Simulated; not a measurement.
# The gap of Ga2S3 (Imm2): a ladder of methods and an error budget, part 3 of 3

Wanted: the gap of Ga2S3 (Imm2) by functionals, hybrids and G0W0, carried to the basis limit, with what remains uncertain.

Density functionals, hybrids, G0W0, plane waves, PAW. Known limits of the many-body steps: not at the basis limit; no spin-orbit coupling.

So far. Step 9 (G0W0, 6×6×6 mesh, 866 empty bands, screening to 230 eV …): Against the run with 6×6×6 mesh, 402 empty bands, screening to 138 eV, PAW set soft_1 files, the gap moves by −0.010 eV.

In doubt: masses and optical values from hybrid runs of this build are listed as unsure (step 11), which bears on the screening that GW takes from such a start.

## Step 10: G0W0@LDA, 4×4×4 mesh, 402 empty bands, screening to 138 eV, PAW set soft_1 files

Level of this step: G0W0 on LDA, plane waves, PAW; PAW set soft_1.

Only the mesh changes. It samples the long-range screening, which converges on its own terms. Bands and cutoff differ from the step before, so it is read against an earlier run that matches them.

File input.yaml:

```yaml
crystal:
  lattice:
    - [-1.83633776, 5.57061928, 2.67305246]
    - [1.83633776, -5.57061928, 2.67305246]
    - [1.83633776, 5.57061928, -2.67305246]
  atoms:
    - { symbol: Ga, position: [0.16642079, 0.00736566, 0.15905513] }
    - { symbol: Ga, position: [0.84831053, 0.00736566, 0.84094487] }
    - { symbol: S, position: [0.90747666, 0.24172383, 0.66575283] }
    - { symbol: S, position: [0.575971, 0.24172383, 0.33424717] }
    - { symbol: S, position: [0.25182003, 0.25182003, 0.0] }
kpoints:
  mp_grid: { grid: [4, 4, 4] }
hamiltonian:
  xc: lda
  pseudopotentials: { kind: paw, paw: { folder: soft_1 }, xc_functional: pbe }
scf:
  occupations: { method: fixed }
gw:
  n_empty_bands: 402
  ecut_chi: 138
  qp_bands: [v2, c2]
  qp_kpoints: band_edges
  screening: { model: contour_deformation }
```

The run is started by

```console
$ dft run input.yaml --threads 2 --pin off --max-ram 73728MiB --backend cuda --events-out ev --progress --plain --runs-dir out --devices 1 --max-vram 13GiB
```

Numbers of over 12 decimals in the logs are rounded to 6 here.

Log:

```text
GPUs: using 1 of 1 available (devices: 1).
[...]
GPU FFT provider: cuFFT
GPU libraries: cuBLAS 13.8.2, cuFFT 12.4.0, cuSOLVER 12.3.4
Crystal: 5 atoms, lattice volume = 109.376 Å³
Basis set: ecut = 420 eV, 2133 PW (Γ)
Bands: 27, of which v1, the nominal top of the filled ones, is band 22 counted from 1 (21 counted from 0)
Symmetry: 4 space group operations
[...]
k-points: 18 of 64 (time reversal used)
[...]
2    24      7.8402    -9.0843    -4.0733   -13.8655  0.7808     8.5563     8.5481  root
[...]
17    21      3.5553   -19.2705     1.9994   -16.6294  0.7545     2.9062     2.9137  root
    17    22      5.5098   -18.8299     2.2489   -15.8507  0.7412     4.7683     4.7796  root
    17    23      7.5066    -7.2647    -4.0784   -11.8986  0.7931     8.0671     8.0622  root
    17    24      7.7481   -10.5675    -4.3258   -15.6530  0.7709     8.5180     8.5076  root
[key lines of the parts left out:]
SCF converged after 9 iterations
Free energy (F): -10025.817659 eV
Fermi energy:    5.509839 eV
```

Wall time 35 s (1 × NVIDIA H100 80GB HBM3 (shared by 6 runs) with 2 threads of AMD EPYC 7R13 (Zen 3), shared host); peak memory 1.8 GiB.

Numbers from this step:

* bands summed: 424
* RPA ε∞ on this mesh (eigenvalues): 5.931, 6.170, 7.271
* plane waves in the screening matrix: 409
* G0W0 gap on the mesh: 2.640 eV
* k of the valence top: -0.5, -0.5, -0.5
* k of the conduction bottom: 0, 0, 0
* starting gap on the mesh: 1.249 eV
* least direct G0W0 gap on the computed points: 2.762 eV

Against the run with 6×6×6 mesh, 402 empty bands, screening to 138 eV, PAW set soft_1 files, the gap moves by −0.009 eV.

## Step 11: G0W0@HSE06, 6×6×6 mesh, 402 empty bands, screening to 138 eV, PAW set soft_1 files

The same correction from a different start measures what one shot leaves open.

This step: G0W0 on HSE06, plane waves, PAW; PAW set soft_1.

Edit input.yaml of step 10 so:

```diff
@@ -12,6 +12,6 @@
 kpoints:
-  mp_grid: { grid: [4, 4, 4] }
+  mp_grid: { grid: [6, 6, 6] }
 hamiltonian:
-  xc: lda
-  pseudopotentials: { kind: paw, paw: { folder: soft_1 }, xc_functional: pbe }
+  xc: hse06
+  pseudopotentials: { kind: paw, paw: { folder: soft_1 } }
 scf:
```

Log:

```text
GPUs: using 1 of 1 available (devices: 1).
[...]
GPU FFT provider: cuFFT
GPU libraries: cuBLAS 13.8.2, cuFFT 12.4.0, cuSOLVER 12.3.4
Crystal: 5 atoms, lattice volume = 109.376 Å³
Basis set: ecut = 420 eV, 2133 PW (Γ)
Bands: 27, of which v1, the nominal top of the filled ones, is band 22 counted from 1 (21 counted from 0)
Symmetry: 4 space group operations
[...]
k-points: 46 of 216 (time reversal used)
[...]
3    23      8.4552    -6.3387    -3.5878   -10.0085  0.8294     8.5372     8.5371  root
     3    24      8.7018    -8.6011    -3.7905   -12.6875  0.8159     8.9984     8.9977  root
[...]
45    21      3.0947   -19.1090     1.7469   -16.9431  0.7923     2.6741     2.6757  root
    45    22      5.0721   -18.7975     1.9761   -16.3589  0.7818     4.6072     4.6095  root
    45    23      8.2643    -6.6938    -3.7027   -10.5113  0.8277     8.3791     8.3790  root
    45    24      8.6545    -8.4382    -3.7883   -12.4985  0.8180     8.9271     8.9265  root
[key lines of the parts left out:]
Free energy (F): -10278.369295 eV
Fermi energy:    5.072117 eV
```

It took 9.4 min on 1 × NVIDIA H100 80GB HBM3 (shared by 6 runs) with 2 threads; peak memory 3.9 GiB; 14 min of CPU time.

Numbers from this step:

| Property | Result |
| --- | --- |
| bands summed | 424 |
| RPA ε∞ on this mesh (eigenvalues) | 4.384, 4.564, 4.604 |
| plane waves in the screening matrix | 409 |
| G0W0 gap on the mesh | 3.266 eV |
| k of the valence top | -0.5, -0.5, -0.5 |
| k of the conduction bottom | 0, 0, 0 |
| starting gap on the mesh | 2.595 eV |
| least direct G0W0 gap on the computed points | 3.392 eV |

Against the run with 6×6×6 mesh, 402 empty bands, screening to 138 eV, PAW set soft_1 files on LDA, the gap moves by +0.62 eV, while the start moved by +1.35 eV.

## Step 12: The ladder

Times are wall times on 1 × NVIDIA H100 80GB HBM3 (shared by 6 runs) with 2 threads of AMD EPYC 7R13 (Zen 3), shared host, good to a factor of about two. G0W0 rows are gaps on the mesh, lowered by the amount that the mesh misses the start's edges, a rough step that assumes the same correction there.

```
                            level  gap (eV)  least direct gap (eV)     time
                              LDA      1.25                   1.38     12 s
                          LDA+SOC      1.25                   1.38     24 s
                           r2SCAN      1.96                   2.09     16 s
                            HSE06      2.60                   2.72     64 s
       G0W0@LDA (142 empty bands)      2.63                      -     94 s
       G0W0@LDA (402 empty bands)      2.65                      -  3.3 min
       G0W0@LDA (866 empty bands)      2.64                      -   12 min
G0W0@LDA (402 empty bands, 4×4×4)      2.64                      -     35 s
     G0W0@HSE06 (402 empty bands)      3.27                      -  9.4 min
```

## Step 13: Adding up the best estimate

| term | eV | running total (eV) |
| --- | --- | --- |
| G0W0 on the mesh, top rung | 2.640 | 2.640 |
| to the limit (rungs level) | +0.000 | 2.640 |
| spin-orbit change, from LDA | +0.0003 | 2.640 |

Changes that are not added in, each against a run with equal bands and cutoff:

```csv
change,eV
the coarser 4×4×4 mesh (change of the correction alone),−0.01
start HSE06,+0.62
```

## Step 14: What came out

```json
{
  "LDA gap": "1.25 eV, indirect",
  "HSE06": "2.60 eV",
  "G0W0, top rung on the mesh": "2.64 eV",
  "best estimate, G0W0@LDA with spin-orbit change": "2.64 eV",
  "GW settings of the top rung": "6×6×6 mesh, 866 empty bands, screening to 230 eV, PAW set soft_1 files",
  "known limits": "one-shot GW, static lattice"
}
```

What this shows: The best estimate for G0W0@LDA is 2.64 eV, indirect by LDA+SOC, against 1.25 eV at the start (both with spin-orbit coupling). The rungs lie within 0.02 eV of each other (2.632, 2.650 and 2.640 eV), no line can be drawn, and the top one is taken as the limit, which leaves about that much open. Of the changes left open the largest, +0.62 eV, comes from starting at HSE06. Among the functionals HSE06 comes nearest: −0.04 eV from the estimate. The RPA ε∞ on the GW mesh averages 6.1 against 6.2 from perturbation theory, which takes a denser mesh of its own and holds the xc response as well. All runs took 34 min, 80 % of it in G0W0.

[Paths, hosts, dates, memory and timing lines, banners, echoed tables and standing remarks are left out of the program output.]

[Logs are printed without paths, hosts, clocks, repeated set-up lines and the standing remarks that a program may print on its own settings, such as how far it seeks lower states.]

[Runs of the session that timed out or met a known fault of the program may be left out.]

[Cells called generated may have been cut or substituted from an entry of the Crystallography Open Database or the Materials Project.]

[Hosts, paths, dates, database ids (printed as entryN), source tags and the programs' standing remarks are cut or masked in the printed files.]
